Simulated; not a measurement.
## Angle-resolved view of the (111) face of CsCl-type NbRu (slab Nb5Ru6)

How far below the vacuum do the levels of the (111) face of CsCl-type NbRu (slab Nb5Ru6) lie, and where along the normal do they sit?

Calculated with an electronic-structure code; DFT, PBEsol, plane-wave PAW, default files, scalar-relativistic, in the first sound run; inputs show where later runs differ.

Report form: the programs' logs are mostly left out.

## 1. Set-up

The cell holds 11 atoms: 6 Ru and 5 Nb. Cell: a = 4.503 Å, b = 4.503 Å, c = 23.191 Å, α = 90.0°, β = 90.0°, γ = 60.0°. It derives from NbRu. How the cell was made: not stoichiometric; both faces alike. Regions: L1, 1 atom (1 Ru); L2, 1 atom (1 Nb); L3, 1 atom (1 Ru); mid, 3 atoms (2 Ru and 1 Nb); rest, 5 atoms (3 Nb and 2 Ru). Vacuum lies along c.

## 2. Bands by layer

The main run: bands along the zone's path, each state's share in the top and middle regions, the DOS and the planar potential.

Input file input.yaml:

```yaml
crystal:
  lattice:
    - [4.5028559826, 0.0, 0.0]
    - [2.2514279913, 3.8995876705, 0.0]
    - [0.0, 0.0, 23.1914162855]
  atoms:
    - { symbol: Ru, position: [0.3333333333, 0.3333333333, 0.6772561137] }
    - { symbol: Nb, position: [0.6666666667, 0.6666666667, 0.6546084652] }
    - { symbol: Ru, position: [0.0, 0.0, 0.6153817199] }
    - { symbol: Nb, position: [0.3333333333, 0.3333333333, 0.5775317565] }
    - { symbol: Ru, position: [0.6666666667, 0.6666666667, 0.539632837] }
    - { symbol: Nb, position: [0.0, 0.0, 0.5] }
    - { symbol: Ru, position: [0.3333333333, 0.3333333333, 0.460367163] }
    - { symbol: Nb, position: [0.6666666667, 0.6666666667, 0.4224682435] }
    - { symbol: Ru, position: [0.0, 0.0, 0.3846182801] }
    - { symbol: Nb, position: [0.3333333333, 0.3333333333, 0.3453915348] }
    - { symbol: Ru, position: [0.6666666667, 0.6666666667, 0.3227438863] }
kpoints:
  mp_grid: { grid: [12, 12, 1] }
scf:
  occupations: { method: fermi_dirac, width: 0.05 }
  n_extra_bands: 12
hamiltonian:
  xc: pbesol
  pseudopotentials: { kind: paw }
output:
  forces: true
  write_potential: true
  volumetric_format: []
  efg: { contact_densities: true }
  dos:
    projected: true
    de: 0.05
    e_range: [-30, 12]
    method: { smearing: { sigma: 0.15, scheme: gaussian } }
  eigenstates:
    kpoints:
      - [-0.33333333, 0.33333333, 0.0]
      - [-0.375, 0.3125, 0.0]
      - [-0.41666667, 0.29166667, 0.0]
      - [-0.45833333, 0.27083333, 0.0]
      - [0.5, 0.25, 0.0]
      - [0.45833333, 0.22916667, 0.0]
      # [... 30 more points ...]
      - [-0.375, 0.25, 0.0]
      - [-0.35416667, 0.29166667, 0.0]
    e_range: [-8.0, 4.0]
    unfold:
      supercell_matrix: [[1, 0, 0], [0, 1, 0], [0, 0, 1]]
      layers:
        axis: 3
        edges: [0.150266, 0.403543, 0.4192, 0.5808, 0.596456, 0.849733]
```

Run with:

```bash
$ dft run input.yaml --threads 8 --pin off --max-ram 20480MiB --backend cpu --events-out ev --progress --plain --runs-dir out
```

It took 25 s on 8 threads of Arm Neoverse V1, shared host; peak memory 2.2 GiB.

Numbers from this step:

| Property | Result |
| --- | --- |
| free energy | -57372.2510 eV |
| energy at zero smearing | -57372.1998 eV |
| smearing term TS | 0.1025 eV |
| Fermi energy | 6.268 eV |
| symmetry operations | 12 |
| zero of energy | Fermi level |
| share of occupied states in no projected shell | 0.0111 of the occupied states in the window |
| DOS at the Fermi level | 12.32 states/eV/cell |
| work function, upper face | 4.438 eV |
| work function, lower face | 4.438 eV |

A(k,E), total over k along the path and E. Zero: Fermi level.

Ten even steps from '_' (0.0 eV⁻¹) to '@' (13.1 eV⁻¹), each cell a mean:
```
**######**++==--------==++++==--==****##%%%%%%##**++++******
**++++++******####**++==----==**##**++++==--::::--++++++++**
====++++**++**++----==++++++++==--==++--::::::----==++++++==
++==++============++++**####++++++======++++====--::--====++
----::::::::::::::::..........::::::::::------==----::::----
----::------------::__________..::------::::::::::::::------
**####**++========++**++++++++++======--::::::::::==++**##**
......--++####**++====++**++==========++**++========----....
%%####**++====++##%%%%******##%%##**++++++++****++++**++##%%
##**++****####****####%%%%%%##****##%%%%%%**++++******######
++++++++++====--======++****++==--======++**########**++++==
####%%%%##********####%%%%%%####****##****##%%@@%%@@%%%%%%##
++++====++++====++++**************++++**########**++==++++++
::--------==++++==::....____..::==++++==++**++========----::
****++++######====================--==++==----++++++++++****
++++++==----------::__________..--------::--::::::::--++++++
________....__..::::----------::::::....::::..::......______
__________....______............______..____________________
______________..__________________..________________________
________________....__________....__________________________
______________________........______________________________
____________________________________________________________
```
Columns: k along the path (Å⁻¹) from 0 to 2.20; rows upwards: E (eV) from -7.7 to 1.19.

A(k,E), top over k along the path and E. Zero: Fermi level.

Values in eV⁻¹, 12 rows by 16 columns, each cell a mean:
```
2.2 2.2 2.2 2.1 1.9 1.4 1.5 1.4 1.8 2.2 2.4 2.1 1.9 1.9 1.8 2.2
2.3 2.3 2.1 1.9 1.6 1.8 2.2 2.0 1.6 1.5 1.2 1.1 1.1 1.4 2.3 2.3
1.3 1.0 1.0 1.4 1.5 1.6 1.6 1.6 1.7 1.8 1.6 1.8 1.9 1.4 1.2 1.2
2.6 2.6 2.3 2.0 2.4 2.8 2.9 2.8 2.6 2.2 1.7 1.2 1.1 1.6 2.5 2.6
1.9 2.1 2.2 2.2 2.4 2.3 2.3 2.3 2.4 2.5 2.3 2.5 2.6 2.4 1.9 2.0
1.8 1.8 2.2 2.2 2.1 2.2 2.4 2.3 2.0 2.2 2.7 2.8 2.5 2.7 2.1 1.8
2.6 2.6 2.4 2.1 2.0 2.0 1.8 1.9 2.0 2.1 2.1 2.4 2.8 2.7 2.7 2.6
1.5 1.5 1.5 1.7 1.5 1.3 1.2 1.3 1.3 1.4 1.5 1.5 1.4 1.5 1.5 1.6
0.9 0.9 0.9 0.9 0.8 0.6 0.5 0.5 0.7 1.0 0.9 0.8 0.6 0.7 0.8 0.9
0.0 0.0 0.1 0.2 0.3 0.5 0.6 0.5 0.5 0.2 0.2 0.1 0.1 0.1 0.0 0.0
0.0 0.0 0.0 0.0 0.2 0.1 0.1 0.1 0.2 0.1 0.0 0.0 0.0 0.0 0.0 0.0
0.0 0.0 0.0 0.0 0.0 0.0 0.2 0.1 0.0 0.0 0.0 0.0 0.0 0.0 0.0 0.0
```
Columns: k along the path (Å⁻¹) from 0 to 2.20; rows upwards: E (eV) from -7.7 to 1.19.

A(k,E), middle over k along the path and E. Zero: Fermi level.

Ten even steps from '0' (0.0 eV⁻¹) to '9' (7.1 eV⁻¹), each cell a mean:
```
455654322212432234455665544444
544344456553234564443221244555
222234543244444324432233333222
222221111111111111223333212222
111110000000000000111111111111
111111111000000001111111111111
233332322111111122211111112232
001234343111111122233222221100
655432234654345554322332223356
654444443456555444444322334566
445433222234443222223444555444
456665555688998665555566666654
322222234566566655445677643333
112222343210001234334643333211
655577743222222222343224444456
666533333200000134322332224566
000121011233333211113222211000
000001100000000000010000000000
000000010000000001100000000000
000000001100000110000000000000
000000000011211000000000000000
000000000000000000000000000000
```
Columns: k along the path (Å⁻¹) from 0 to 2.20; rows upwards: E (eV) from -7.7 to 1.19.

Peaks of A(k,E) at the labelled points: for each region the eleven nearest the zero at most, each over 6 % of that point's highest, and the highest may be left out; weight and spread sum the levels within three half widths or 0.3 eV, so near peaks share levels. Peaks of the spectral function, the first 40 of 88 rows:

| point | weight on | E (eV) | A (1/eV) | weight near the peak | rms spread of levels (eV) |
| --- | --- | --- | --- | --- | --- |
| K | total | -1.5 | 13.97 | 4 | 0.107 |
| K | total | -1.28 | 12.46 | 6 | 0.146 |
| K | total | -1.14 | 14.55 | 4 | 0.073 |
| K | total | -0.5 | 13.24 | 2 | 0 |
| K | total | -0.16 | 13.65 | 4 | 0.099 |
| K | total | 0.04 | 11.27 | 4 | 0.099 |
| K | total | 0.42 | 13.57 | 4 | 0.12 |
| K | total | 0.66 | 12.8 | 6 | 0.188 |
| K | total | 0.88 | 14 | 6 | 0.178 |
| K | total | 1.1 | 13.99 | 5 | 0.171 |
| K | top | -1.5 | 5.209 | 1.436 | 0.105 |
| K | top | -1.3 | 4.28 | 2.134 | 0.147 |
| K | top | -1.14 | 5.039 | 1.381 | 0.075 |
| K | top | -0.5 | 5.102 | 0.778 | 0 |
| K | top | -0.14 | 4.296 | 1.422 | 0.1 |
| K | top | 0.06 | 4.393 | 1.422 | 0.1 |
| K | top | 0.42 | 3.285 | 0.85 | 0.117 |
| K | top | 0.66 | 2.559 | 1.446 | 0.198 |
| K | top | 0.88 | 4.096 | 1.58 | 0.169 |
| K | top | 1.1 | 4.255 | 1.516 | 0.171 |
| K | middle | -1.5 | 2.8 | 0.827 | 0.112 |
| K | middle | -1.26 | 3.114 | 1.341 | 0.144 |
| K | middle | -1.14 | 3.736 | 0.951 | 0.067 |
| K | middle | -0.5 | 2.324 | 0.337 | 0 |
| K | middle | -0.16 | 4.527 | 0.985 | 0.086 |
| K | middle | 0.02 | 2.144 | 0.985 | 0.086 |
| K | middle | 0.42 | 6.126 | 1.948 | 0.12 |
| K | middle | 0.66 | 6.36 | 2.687 | 0.181 |
| K | middle | 0.88 | 5.25 | 2.452 | 0.179 |
| K | middle | 1.1 | 4.822 | 1.773 | 0.172 |
| Γ | total | -2.12 | 8.238 | 3 | 0.081 |
| Γ | total | -1.66 | 31.59 | 6 | 0.104 |
| Γ | total | -1.38 | 7.572 | 6 | 0.104 |
| Γ | total | -0.28 | 25.19 | 4 | 0.007 |
| Γ | total | 0.04 | 7.574 | 3 | 0.138 |
| Γ | total | 0.32 | 14.2 | 4 | 0.148 |
| Γ | total | 0.42 | 9.522 | 3 | 0.049 |
| Γ | total | 0.86 | 13.18 | 2 | 0 |
| Γ | total | 1.18 | 14.34 | 4 | 0.072 |
| Γ | top | -2.12 | 2.127 | 0.853 | 0.077 |

The DOS has structure finer than the step of the table below, so its rows give means over 0.5 eV, whole bins alone (the curve runs from -8.93 to 0.975 eV). Peaks (eV: height): total -4.62: 14.9, -3.62: 23.6, -2.52: 21.9, -1.62: 15.4; Ru 4d -4.42: 7.72, -3.62: 14.6, -2.52: 14.8, -1.62: 10.6; Nb 4d -4.62: 5.18, -3.62: 7.52, -2.52: 5.26; Ru 5s -4.83: 1.39, -3.73: 0.814, -2.42: 0.999, 0.07: 1.09; Nb 5s -4.83: 1.31, -2.42: 0.509, -0.42: 1.27.

* holds the states left over by the projection beside any projected weight of its own, shared among the starred shells. The DOS by E, zero at the Fermi level; means over each step; values in states/eV/cell:

| E (eV) | total | Ru 4d | Nb 4d | Ru 5s | Nb 5s | Nb 5p* | Ru 5p* |
| --- | --- | --- | --- | --- | --- | --- | --- |
| -8.0 | 0 | 0 | 0 | 0 | 0 | 0 | 0 |
| -7.5 | 0.00535 | 1.7e-5 | 2.1e-5 | 0.00220 | 0.00306 | 3.6e-5 | 2.2e-5 |
| -7.0 | 0.361 | 0.00160 | 0.00205 | 0.149 | 0.204 | 0.00330 | 0.00191 |
| -6.5 | 0.592 | 0.00673 | 0.00821 | 0.243 | 0.321 | 0.00878 | 0.00466 |
| -6.0 | 0.963 | 0.0407 | 0.0447 | 0.382 | 0.468 | 0.0181 | 0.00933 |
| -5.5 | 4.30 | 1.35 | 1.22 | 0.826 | 0.829 | 0.0474 | 0.0240 |
| -5.0 | 10.7 | 4.69 | 3.57 | 1.20 | 1.14 | 0.0996 | 0.0540 |
| -4.5 | 13.9 | 7.23 | 4.74 | 0.847 | 0.932 | 0.120 | 0.0801 |
| -4.0 | 12.6 | 7.28 | 3.93 | 0.500 | 0.711 | 0.0980 | 0.0857 |
| -3.5 | 20.5 | 12.8 | 6.55 | 0.544 | 0.399 | 0.151 | 0.132 |
| -3.0 | 14.2 | 9.29 | 3.98 | 0.364 | 0.300 | 0.126 | 0.101 |
| -2.5 | 19.8 | 13.3 | 4.82 | 0.858 | 0.449 | 0.238 | 0.175 |
| -2.0 | 12.9 | 8.38 | 3.03 | 0.746 | 0.351 | 0.212 | 0.173 |
| -1.5 | 13.5 | 9.52 | 2.56 | 0.599 | 0.385 | 0.206 | 0.178 |
| -1.0 | 7.34 | 5.64 | 0.916 | 0.304 | 0.294 | 0.0948 | 0.0860 |
| -0.5 | 8.71 | 4.76 | 2.43 | 0.406 | 0.849 | 0.123 | 0.147 |
| 0.0 | 12.0 | 5.55 | 4.84 | 0.808 | 0.367 | 0.190 | 0.223 |
| 0.5 | 13.9 | 5.53 | 7.15 | 0.530 | 0.251 | 0.197 | 0.246 |

This run's widths, added to any smearing of the DOS itself: Gaussian 0.45 eV, Lorentzian 0.1 eV plus 0.03 an eV of depth. Table of intensity by binding energy, zero at the Fermi level; values in % of the maximum within 13 eV:

| binding energy (eV) | 21.2 eV | 150 eV | 1486.7 eV | 8047.8 eV |
| --- | --- | --- | --- | --- |
| -1.0 | 1.17 | 1.23 | 1.21 | 1.34 |
| -0.5 | 3.07 | 3.17 | 2.99 | 3.37 |
| 0.0 | 31.1 | 31.7 | 28.9 | 32.9 |
| 0.5 | 42.5 | 45.5 | 43.5 | 52.7 |
| 1.0 | 38.7 | 43.4 | 46.9 | 49.2 |
| 1.5 | 63.9 | 70.0 | 73.2 | 74.9 |
| 2.0 | 70.5 | 75.6 | 76.8 | 80.5 |
| 2.5 | 92.6 | 97.5 | 99.6 | 99.5 |
| 3.0 | 82.7 | 84.6 | 85.5 | 81.0 |
| 3.5 | 99.6 | 99.7 | 99.4 | 94.6 |
| 4.0 | 72.5 | 73.2 | 71.7 | 77.0 |
| 4.5 | 65.4 | 66.3 | 63.0 | 78.0 |
| 5.0 | 47.9 | 49.7 | 45.8 | 70.3 |
| 5.5 | 19.9 | 22.2 | 19.7 | 41.3 |
| 6.0 | 4.77 | 6.77 | 5.62 | 19.7 |
| 6.5 | 2.02 | 3.38 | 2.73 | 11.9 |
| 7.0 | 1.21 | 2.03 | 1.65 | 7.05 |
| 7.5 | 0.822 | 1.03 | 0.922 | 2.31 |
| 8.0 | 0.611 | 0.686 | 0.640 | 1.14 |
| 8.5 | 0.477 | 0.522 | 0.493 | 0.787 |

Maxima picked by a test of local sharpness, so broad peaks and shoulders can be missing; peaks within 0.45 eV of a curve's cut are left out. Valence peaks, by row:

```
photon energy (eV)  binding energy (eV)  height (% of the maximum within 13 eV)  main shell  its share (%)
              21.2                 4.45                                   65.77       Nb 4d          52.54
              21.2                  3.5                                     100       Ru 4d           52.6
              21.2                  2.5                                   93.01       Ru 4d          60.33
              21.2                  0.3                                   49.07       Nb 4d          50.18
               150                 4.45                                   66.55       Ru 4d           53.4
               150                 3.55                                     100       Ru 4d          60.21
               150                  2.5                                   97.96       Ru 4d          67.09
               150                  0.3                                   51.35       Ru 4d          55.67
              1487                  3.5                                   99.69       Ru 4d          78.51
              1487                  2.5                                     100       Ru 4d          82.62
              1487                 1.65                                   75.62       Ru 4d          84.54
              1487                 0.35                                    47.9       Ru 4d          75.11
              8048                 4.65                                   79.69       Ru 4d           43.4
              8048                 3.55                                   95.54       Ru 4d          65.88
              8048                 2.45                                     100       Ru 4d          66.15
              8048                 0.35                                    57.2       Ru 4d          50.58
```

The planar mean, electrostatic potential oscillates, so the rows of the table below give means over windows of 1 Å about each position, cut where the curve ends. Its maxima inside the range that stand out by 2 % of the span (Å: eV): 9.9: -12.2, 11.6: -11.7, 13.3: -12.2. Its minima: 7.8: -17.0, 10.4: -14.0, 12.8: -14.0, 15.4: -17.0.

From the Fermi level. Planar mean, electrostatic potential against z; means over each step:

z (Å), planar mean, electrostatic potential (eV) and a bar from the least value:
```
        0        4.4 ##############################
        1        4.4 ##############################
        2        4.4 ##############################
        3        4.4 ##############################
        4        4.4 ##############################
        5        4.4 ##############################
        6        3.5 #############################
        7       -6.0 ##############
        8      -15.5 
        9      -13.7 ###
       10      -13.0 ####
       11      -13.2 ###
       12      -12.8 ####
       13      -13.2 ###
       14      -13.5 ###
       15      -15.1 #
       16       -9.2 #########
       17        2.9 ############################
       18        4.3 ##############################
       19        4.4 ##############################
       20        4.4 ##############################
       21        4.4 ##############################
       22        4.4 ##############################
       23        4.4 ##############################
```

Shapes are the site's partial DOS without matrix elements, which overweights lines from ligand s bands. Intensity against emission energy less the core level's binding energy, zero at the Fermi level; read off at these points; values in % of the unpolarised maximum:

| emission energy less the core level's binding energy (eV) | Ru L-beta2 | Nb L-beta2 |
| --- | --- | --- |
| -8.93 | 5.84 | 5.36 |
| -8.62 | 6.53 | 6.05 |
| -8.32 | 7.36 | 6.89 |
| -8.12 | 8.00 | 7.56 |
| -7.83 | 9.15 | 8.77 |
| -7.53 | 10.6 | 10.3 |
| -7.22 | 12.3 | 12.3 |
| -7.03 | 13.8 | 14.0 |
| -6.72 | 16.5 | 17.2 |
| -6.42 | 20.1 | 21.7 |
| -6.12 | 24.8 | 27.8 |
| -5.83 | 30.8 | 36.2 |
| -5.62 | 35.7 | 43.0 |
| -5.33 | 44.0 | 54.7 |
| -5.03 | 53.1 | 66.5 |
| -4.72 | 62.4 | 77.0 |
| -4.42 | 71.5 | 85.4 |
| -4.22 | 77.3 | 90.0 |
| -3.92 | 85.3 | 95.8 |
| -3.62 | 92.0 | 99.4 |
| -3.33 | 96.7 | 99.7 |
| -3.12 | 98.6 | 98.2 |
| -2.83 | 100.0 | 94.4 |
| -2.73 | 100.0 | 92.8 |
| -2.52 | 99.3 | 89.3 |
| -2.23 | 96.6 | 82.9 |
| -1.93 | 92.0 | 75.5 |
| -1.73 | 88.1 | 70.2 |
| -1.43 | 81.2 | 62.5 |
| -1.12 | 73.3 | 55.8 |
| -0.82 | 64.8 | 51.0 |
| -0.53 | 56.3 | 47.5 |
| -0.33 | 50.7 | 44.8 |
| -0.03 | 42.2 | 38.6 |
| 0.28 | 34.1 | 30.8 |
| 0.57 | 27.1 | 23.6 |
| 0.78 | 23.4 | 19.8 |
| 1.07 | 18.9 | 15.4 |
| 1.38 | 15.5 | 12.4 |

Sums over each group's atoms; left-over states aren't shared out by site. Site centres, by row:

```csv
group,element,shell,occupied states,centre of occupied part (eV),centre up to the window's top (eV)
layer 1,Ru,5s,0.703,-2.636,-1.984
layer 1,Ru,4d,7.26,-2.342,-2.116
layer 2,Nb,5s,0.8515,-2.959,-2.674
layer 2,Nb,4d,3.937,-2.641,-1.665
layer 3,Ru,5s,0.6869,-3.785,-3.215
layer 3,Ru,4d,7.258,-2.703,-2.253
middle,Ru,5s,1.367,-4.213,-3.87
middle,Ru,4d,14.48,-3.154,-2.606
middle,Nb,5s,0.7337,-4.388,-4.102
middle,Nb,4d,4.034,-3.097,-1.883
other layers,Nb,5s,2.341,-3.745,-3.424
other layers,Nb,4d,11.98,-3.138,-2.148
other layers,Ru,5s,1.39,-3.204,-2.565
other layers,Ru,4d,14.52,-2.523,-2.187
```

Shapes are the site's partial DOS without matrix elements, which overweights lines from ligand s bands. Emission peaks, by row:

```csv
line,energy (eV),height (%)
Ru L-beta2,-2.75,100
Nb L-beta2,-3.45,100
```

Recipe: projected DOS times atomic cross section and asymmetry factor (linear light, 10° from the polarisation), occupied states only, Fermi edge at 300 K, a Lorentzian width of 0.1 eV growing by 0.03 eV per eV of binding energy, and a resolution of 0.45 eV. Each atom is damped by exp[−depth/(λ cos θ)], θ = 30° from the normal, λ from the universal curve. Curves are cut 10 eV under the photon energy, above any shell that the free atom's threshold puts out of reach, or at the lower edge of the window: 8.9 eV at 21.2 eV, 8.9 eV at 150 eV, 8.9 eV at 1486.7 eV and 8.9 eV at 8047.8 eV. A star in tables and legends marks shells that hold the states left over by the projection (1.1 % of the filled ones), a stand-in for orbitals that the files don't project on. Matrix elements of the solid and inelastic losses aren't modelled, nor non-dipole terms, which matter above 3 keV.

How the area divides among the shells (%):

```
shell  21.2 eV  150 eV  1486.7 eV  8047.8 eV
Ru 5s      0.1     3.2        1.9       19.1
Ru 4d     55.2    61.2       78.6       55.4
Nb 5s      0.1     2.6        1.5       14.3
Nb 4d     44.6    32.9       17.9       10.5
```

Cross sections used, in Mb an electron:

```csv
shell,21.2 eV,150 eV,1486.7 eV,8047.8 eV
Ru 5s,0.017,0.0090,2.4e-4,8.8e-6
Ru 4d,3.8,0.047,0.0013,4.3e-6
Nb 5s,0.024,0.0080,2.0e-4,7.0e-6
Nb 4d,5.1,0.044,6.5e-4,1.8e-6
```

Regions along c: top from 13.8 to 19.7 Å, middle from 9.7 to 13.5 Å.

States with weight above 0.08 nearest the zero at K of the zone, within the window kept, -7.1 to 1.3 eV (levels that the program groups as degenerate share a row):

```
E (eV)  weight, total  weight, top  weight, middle
 -1.15           2.00         0.70            0.51
 -0.51           2.00         0.78            0.34
 -0.15           2.00         0.62            0.69
  0.02           1.00         0.36            0.21
  0.07           1.00         0.44            0.09
  0.43           2.00         0.48            0.92
  0.65           1.00         0.22            0.48
  0.68           1.00         0.16            0.56
  0.89           2.00         0.60            0.74
  1.10           2.00         0.61            0.68
```

States with weight above 0.08 nearest the zero at Γ of the zone, within the window kept, -7.1 to 1.3 eV (levels that the program groups as degenerate share a row):

```csv
E (eV),"weight, total","weight, top","weight, middle"
-1.65,2.00,0.86,0.23
-1.65,2.00,0.93,0.10
-1.37,1.00,0.39,0.13
-0.28,2.00,0.91,0.09
-0.27,2.00,0.91,0.09
0.04,1.00,0.40,0.19
0.33,2.00,0.20,1.47
0.43,1.00,0.41,0.15
0.85,2.00,0.18,1.58
1.19,2.00,0.79,0.26
```

The largest force component on a free atom is 0.005 eV/Å, so the atoms are at rest for these settings too. At the Fermi level the DOS is 12.32 states/eV a cell, and on the broadened curves Ru 4d holds 45 % of the total there.

(Part 1 of 2 ends here.)

[Logs are printed without paths, hosts, clocks, repeated set-up lines and the standing remarks that a program may print on its own settings, such as how far it seeks lower states.]

[Hosts, paths, dates, database ids (printed as entryN), source tags and the programs' standing remarks are cut or masked in the printed files.]

[Maps of the electrostatic potential energy from the program leave out the sawtooth potential of an applied field or a dipole correction, so their vacuum need not be flat; work functions include it.]
